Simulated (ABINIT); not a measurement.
## A GW chain in ABINIT: SnS2 (P6_3mc)

How does a plane-wave GW calculation on SnS2 (P6_3mc) run from the first input to the gap?

Method: PBEsol and many-body steps on it, plane waves, in ABINIT 10.8.3.

This is a report of a sequence of runs, with most program output left out.

**1. Starting point**

Symmetry: P6_3mc, No. 186, hexagonal system. The conventional cell has a = 3.676 Å, b = 3.676 Å, c = 12.339 Å, α = 90.00°, β = 90.00°, γ = 120.00°. Nearest to Sn lie 6 S at 2.58 Å. Nearest to S lie 3 Sn at 2.58 Å. Nearest to S lie 3 Sn at 2.58 Å. Farther neighbours and most contacts between anions are not listed.

Structure file:

```cif
data_structure
_symmetry_space_group_name_H-M 'P 1'
_symmetry_Int_Tables_number 1
_cell_length_a 3.6758
_cell_length_b 3.6758
_cell_length_c 12.3389
_cell_angle_alpha 90.000
_cell_angle_beta 90.000
_cell_angle_gamma 120.000
_cell_volume 144.39
loop_
_atom_site_label
_atom_site_type_symbol
_atom_site_fract_x
_atom_site_fract_y
_atom_site_fract_z
_atom_site_occupancy
Sn1 Sn 0.33333 0.66667 0.62500 1
Sn2 Sn 0.66667 0.33333 0.12500 1
S3 S 0.66667 0.33333 0.74340 1
S4 S 0.33333 0.66667 0.24340 1
S5 S 0.00000 0.00000 0.00659 1
S6 S 0.00000 0.00000 0.50659 1
```

The cell and positions are those that the Materials Project relaxed with its own functionals (PBE, PBE+U or r2SCAN), kept fixed. This is not the form that SnS2 usually takes at ambient conditions.

**2. Ground state**

This step: ABINIT 10.8.3; DFT, PBEsol, plane waves, norm-conserving pseudopotentials.

The ground-state density comes first.

run.abi reads:

```
acell 3*1.0 Angstrom
rprim 
  3.675846880480 -0.000000000020 0.000000000000
  -1.837923440222 3.183376778928 0.000000000000
  0.000000000000 0.000000000000 12.338948620000
ntypat 2
znucl 50 16
natom 6
typat 1 1 2 2 2 2
xred 
  0.333333333333 0.666666666667 0.625000000000
  0.666666666667 0.333333333333 0.125000000000
  0.666666666667 0.333333333333 0.743404120000
  0.333333333333 0.666666666667 0.243404120000
  0.000000000000 0.000000000000 0.006587810000
  0.000000000000 0.000000000000 0.506587810000
pp_dirpath "pseudos"
pseudos "Sn.upf, S.upf"
ecut 38
ngkpt 6 6 2
nshiftk 1
shiftk 0 0 0
kptopt 1
chksymbreak 0
nband 41
occopt 1
tolvrs 1e-08
nstep 60
prtwf 0
indata_prefix "in"
outdata_prefix "out"
tmpdata_prefix "tmp"
```

Launch:

```sh
OMP_NUM_THREADS=1 mpirun -n 4 abinit run.abi > log
```

Wall time 89 s (4 MPI ranks of Arm Neoverse V1, shared host); peak memory 0.53 GiB; 5.9 min of CPU time.

This step gave:

* total energy: -13251.9209 eV
* gap: 1.332 eV
* k of the valence top: 0.1667, 0.1667, 0
* k of the conduction bottom: 0.5, 0, 0
* least direct gap: 1.545 eV
* pressure: -5.583 GPa

The gap is indirect, with the least direct gap 0.21 eV higher.

The cutoff was set for levels, not for stress, so the pressure can be off by some GPa.

**3. Bands along the symmetry lines**

Levels along a band path, at the cheap level, show where the edges lie and whether the meshes to come will hold them.

run.abi reads:

```
acell 3*1.0 Angstrom
rprim 
  3.675846880480 -0.000000000020 0.000000000000
  -1.837923440222 3.183376778928 0.000000000000
  0.000000000000 0.000000000000 12.338948620000
ntypat 2
znucl 50 16
natom 6
typat 1 1 2 2 2 2
xred 
  0.333333333333 0.666666666667 0.625000000000
  0.666666666667 0.333333333333 0.125000000000
  0.666666666667 0.333333333333 0.743404120000
  0.333333333333 0.666666666667 0.243404120000
  0.000000000000 0.000000000000 0.006587810000
  0.000000000000 0.000000000000 0.506587810000
pp_dirpath "pseudos"
pseudos "Sn.upf, S.upf"
ecut 38
iscf -2
irdden 1
kptopt 0
nkpt 39
kpt 
  0.00000000 0.00000000 0.00000000
  0.12500000 0.00000000 0.00000000
  0.25000000 0.00000000 0.00000000
  0.37500000 0.00000000 0.00000000
  0.50000000 0.00000000 0.00000000
  0.45833333 0.08333333 0.00000000
  0.41666666 0.16666666 0.00000000
  0.37500000 0.25000000 0.00000000
  0.33333333 0.33333333 0.00000000
  0.25000000 0.25000000 0.00000000
  0.16666666 0.16666666 0.00000000
  0.08333333 0.08333333 0.00000000
  0.00000000 0.00000000 0.00000000
  0.00000000 0.00000000 0.12500000
  0.00000000 0.00000000 0.25000000
  0.00000000 0.00000000 0.37500000
  0.00000000 0.00000000 0.50000000
  0.12500000 0.00000000 0.50000000
  0.25000000 0.00000000 0.50000000
  0.37500000 0.00000000 0.50000000
  0.50000000 0.00000000 0.50000000
  0.45833333 0.08333333 0.50000000
  0.41666666 0.16666666 0.50000000
  0.37500000 0.25000000 0.50000000
  0.33333333 0.33333333 0.50000000
  0.25000000 0.25000000 0.50000000
  0.16666666 0.16666666 0.50000000
  0.08333333 0.08333333 0.50000000
  0.00000000 0.00000000 0.50000000
  0.50000000 0.00000000 0.50000000
  0.50000000 0.00000000 0.37500000
  0.50000000 0.00000000 0.25000000
  0.50000000 0.00000000 0.12500000
  0.50000000 0.00000000 0.00000000
  0.33333333 0.33333333 0.50000000
  0.33333333 0.33333333 0.37500000
  0.33333333 0.33333333 0.25000000
  0.33333333 0.33333333 0.12500000
  0.33333333 0.33333333 0.00000000
istwfk *1
nband 46
nbdbuf 7
tolwfr 1e-07
nstep 50
prtwf 0
prtvol 0
indata_prefix "in"
outdata_prefix "out"
tmpdata_prefix "tmp"
```

Run time: 94 s. Hardware: 4 MPI ranks; peak memory 0.63 GiB.

Numbers from this step:

```yaml
gap: 1.332 eV
k_of_the_valence_top: 0.1667, 0.1667, 0
k_of_the_conduction_bottom: 0.5, 0, 0
least_direct_gap: 1.545 eV
```

The gap is 1.332 eV, as in the run before at this level.

Electronic bands along the path, in eV, zero at the top of the highest filled band:

```csv
point,band 31,band 32,band 33,band 34,band 35,band 36,band 37,band 38
Γ,-0.22,-0.14,-0.14,-0.04,1.91,2.89,3.59,3.67
halfway,-1.07,-0.21,-0.08,-0.05,2.38,2.61,4.60,5.09
M,-0.71,-0.41,-0.29,-0.21,1.33,1.62,4.50,4.78
halfway,-0.92,-0.81,-0.40,-0.34,2.21,2.37,5.50,5.71
K,-1.02,-0.70,-0.70,-0.32,2.69,2.69,5.57,5.99
halfway,-0.97,-0.69,-0.64,0.00,2.72,2.92,5.38,5.55
Γ,-0.22,-0.14,-0.14,-0.04,1.91,2.89,3.59,3.67
halfway,-0.20,-0.20,-0.15,-0.15,2.12,2.79,3.60,3.66
A,-0.18,-0.18,-0.18,-0.18,2.49,2.49,3.63,3.63
halfway,-0.47,-0.47,-0.13,-0.13,2.49,2.49,4.85,4.85
L,-0.59,-0.59,-0.31,-0.31,1.55,1.55,4.60,4.60
halfway,-0.83,-0.83,-0.44,-0.44,2.31,2.31,5.61,5.61
H,-0.67,-0.67,-0.67,-0.67,2.63,2.63,6.11,6.11
halfway,-0.96,-0.96,-0.18,-0.18,2.82,2.82,5.36,5.36
A,-0.18,-0.18,-0.18,-0.18,2.49,2.49,3.63,3.63
jump to L,-0.59,-0.59,-0.31,-0.31,1.55,1.55,4.60,4.60
halfway,-0.69,-0.39,-0.38,-0.24,1.41,1.62,4.52,4.71
M,-0.71,-0.41,-0.29,-0.21,1.33,1.62,4.50,4.78
jump to H,-0.67,-0.67,-0.67,-0.67,2.63,2.63,6.11,6.11
halfway,-0.92,-0.69,-0.69,-0.42,2.66,2.66,5.74,6.05
K,-1.02,-0.70,-0.70,-0.32,2.69,2.69,5.57,5.99
```

**4. Empty states on the mesh, 3×3×1 mesh, 679 bands**

The sums over transitions need many empty states on a uniform mesh; this step solves for them.

run.abi reads:

```
acell 3*1.0 Angstrom
rprim 
  3.675846880480 -0.000000000020 0.000000000000
  -1.837923440222 3.183376778928 0.000000000000
  0.000000000000 0.000000000000 12.338948620000
ntypat 2
znucl 50 16
natom 6
typat 1 1 2 2 2 2
xred 
  0.333333333333 0.666666666667 0.625000000000
  0.666666666667 0.333333333333 0.125000000000
  0.666666666667 0.333333333333 0.743404120000
  0.333333333333 0.666666666667 0.243404120000
  0.000000000000 0.000000000000 0.006587810000
  0.000000000000 0.000000000000 0.506587810000
pp_dirpath "pseudos"
pseudos "Sn.upf, S.upf"
ecut 38
ngkpt 3 3 1
nshiftk 1
shiftk 0 0 0
kptopt 1
chksymbreak 0
iscf -2
irdden 1
istwfk *1
nband 679
nbdbuf 60
tolwfr 1e-09
nstep 60
prtvol 0
indata_prefix "in"
outdata_prefix "out"
tmpdata_prefix "tmp"
```

Launch:

```sh
OMP_NUM_THREADS=1 mpirun -n 3 abinit run.abi > log
```

It took 14 min on 3 MPI ranks; peak memory 0.84 GiB.

This step gave:

```yaml
gap: 1.901 eV
k_of_the_valence_top: 0, 0, 0
k_of_the_conduction_bottom: 0.3333, 0, 0
least_direct_gap: 1.958 eV
k_points_computed: 3
lowest_point_of_the_top_converged_band_above_the_valence_top: 136.6012 eV
```

On this mesh the gap is 1.901 eV. The earlier step found 1.332 eV, so this mesh misses an edge.

**5. Screening, 3×3×1 mesh, 619 bands, screening to 201.4 eV**

The RPA dielectric matrix is built and inverted for each q.

This step: RPA screening on PBEsol, plane waves, norm-conserving pseudopotentials.

Changes to run.abi since step 4:

```diff
@@ -24,10 +24,11 @@
 chksymbreak 0
-iscf -2
-irdden 1
 istwfk *1
-nband 679
-nbdbuf 60
-tolwfr 1e-09
-nstep 60
-prtvol 0
+occopt 1
+irdwfk 1
+optdriver 3
+nband 619
+ecuteps 7.4
+inclvkb 2
+awtr 1
+symchi 1
 indata_prefix "in"
```

Launch:

```sh
OMP_NUM_THREADS=1 mpirun -n 4 abinit run.abi > log
```

It took 6.1 min on 4 MPI ranks; peak memory 2.9 GiB.

Numbers from this step:

```yaml
eps_infinity_with_local_fields_on_this_mesh_along_the_program_s_q_direction: 12.36
the_same_without_local_fields: 13.95
plasma_frequency: 25.48 eV
plane_waves_in_the_screening_matrix: 923
```

Local fields lower ε∞ by 11 %. On a Γ-centred mesh this coarse the value itself is usually too large, while a short band sum pulls it down.

**6. Self-energy, 3×3×1 mesh, 619 bands, screening to 201.4 eV**

The self-energy is evaluated for the states that the input lists, and the levels follow from it, in one-shot runs by the linearised quasiparticle equation.

This step: G0W0 on PBEsol, plane waves, norm-conserving pseudopotentials.

Changes to run.abi since step 5:

```diff
@@ -27,8 +27,17 @@
 irdwfk 1
-optdriver 3
+optdriver 4
 nband 619
+gwcalctyp 0
+ecutsigx 38
+symsigma 1
+nkptgw 2
+kptgw 
+  0.0000000000 0.0000000000 0.0000000000
+  0.3333333333 0.0000000000 0.0000000000
+bdgw 
+  32 36
+  33 36
 ecuteps 7.4
-inclvkb 2
-awtr 1
-symchi 1
+irdscr 1
+ppmodel 1
 indata_prefix "in"
```

It took 4.1 min on 4 MPI ranks; peak memory 3 GiB; 16 min of CPU time.

Numbers from this step:

```
G0W0 gap on the points computed              : 3.007 eV
starting gap on the mesh                     : 1.901 eV
k of the valence top                         : 0, 0, 0
k of the conduction bottom                   : 0.3333, 0, 0
Z at the valence top                         : 0.762
Z at the conduction bottom                   : 0.789
least direct G0W0 gap on the computed points : 3.038 eV
```

The gap on the mesh goes from 1.90 eV to 3.01 eV, a correction of +1.11 eV. The start differs from the 1.33 eV found before because the two sample other k points.

Limits: finite bands, cutoff and mesh; no spin-orbit coupling; coarse k mesh. v1 is the top filled band, c1 the lowest empty one. The levels before and after the correction (eV, zero at the valence-band top of each column):

```csv
,conduction bottom,valence top
Kohn-Sham,1.90,0.00
G0W0,3.01,0.00
```

```
                    level  energy (eV)
Kohn-Sham         Γ v3-v2       -0.099
Kohn-Sham            Γ v1        0.000
Kohn-Sham            Γ c1        1.958
Kohn-Sham            Γ c2        2.936
Kohn-Sham  (0.333 0 0) v2       -0.128
Kohn-Sham  (0.333 0 0) v1       -0.081
Kohn-Sham  (0.333 0 0) c1        1.901
Kohn-Sham  (0.333 0 0) c2        2.163
     G0W0         Γ v3-v2       -0.041
     G0W0            Γ v1        0.000
     G0W0            Γ c1        3.040
     G0W0            Γ c2        4.080
     G0W0  (0.333 0 0) v2       -0.118
     G0W0  (0.333 0 0) v1       -0.031
     G0W0  (0.333 0 0) c1        3.007
     G0W0  (0.333 0 0) c2        3.284
```

**7. Where the time went**

Times are wall times on the hardware named with each run, good to a factor of about two.

| step | time | share | memory (GiB) |
| --- | --- | --- | --- |
| ground state | 89 s | 5 % | 0.53 |
| bands along the symmetry lines | 94 s | 6 % | 0.63 |
| empty states on the mesh | 14 min | 52 % | 0.84 |
| screening | 6.1 min | 22 % | 2.9 |
| self-energy | 4.1 min | 15 % | 3 |

**8. What came out**

| Quantity | Value |
| --- | --- |
| PBEsol gap | 1.33 eV, indirect |
| G0W0 gap on the mesh | 3.01 eV |
| G0W0 gap over the zone (rigid shift) | 2.44 eV |
| GW settings | 3×3×1 mesh, 619 bands, screening to 201.4 eV, Godby-Needs plasmon pole |
| known limits | not at the basis limit; no spin-orbit coupling; coarse k mesh |

In words: G0W0 moves the gap on the mesh from 1.90 eV to 3.01 eV (+1.11 eV), with Z of 0.76 and 0.79 at the edges. The mesh misses the band edges by 0.57 eV in all; a rigid shift gives 2.44 eV for the zone. Local fields lower the RPA ε∞ on this mesh from 13.95 to 12.36; a Γ-centred mesh this coarse tends to raise both, most where the direct gap is narrow, while a short band sum lowers them. Only 2 of the mesh's irreducible points were corrected, so a valley elsewhere could overtake. The dearest step here is «empty states on the mesh». Bands and cutoff are finite, so the gap is not at the basis limit. The miss can reach some tenths of an eV and take either sign; the mesh is an error of its own. In the G0W0 run levels were corrected at 2 k points alone, so a gap called «on the mesh» is the least over those, and an edge elsewhere would be missed. A denser mesh or path gives a starting gap of 1.33 eV: the GW mesh misses a band edge, so its gaps are not the fundamental one. The 3×3×1 mesh is coarse for this cell, which bears on the long-range parts of exchange and screening. The many-body steps are scalar-relativistic: spin-orbit coupling is not in them.

[Paths, hosts, dates, memory and timing lines, banners, echoed tables and standing remarks are left out of the program output.]

[Logs are printed without paths, hosts, clocks, repeated set-up lines and the standing remarks that a program may print on its own settings, such as how far it seeks lower states.]

[Runs of the session that timed out or met a known fault of the program may be left out.]

[Hosts, paths, dates, database ids (printed as entryN), source tags and the programs' standing remarks are cut or masked in the printed files.]

[G0W0 gaps are taken among the corrected bands and points alone; a level outside them can change the order at an edge.]

[Where the unnamed code stands beside ABINIT at settings called matched, ABINIT's density can come from a denser mesh and the files from another edition; pairs whose starting gaps differed by over 0.03 eV were left out, so agreement reads better than it is.]
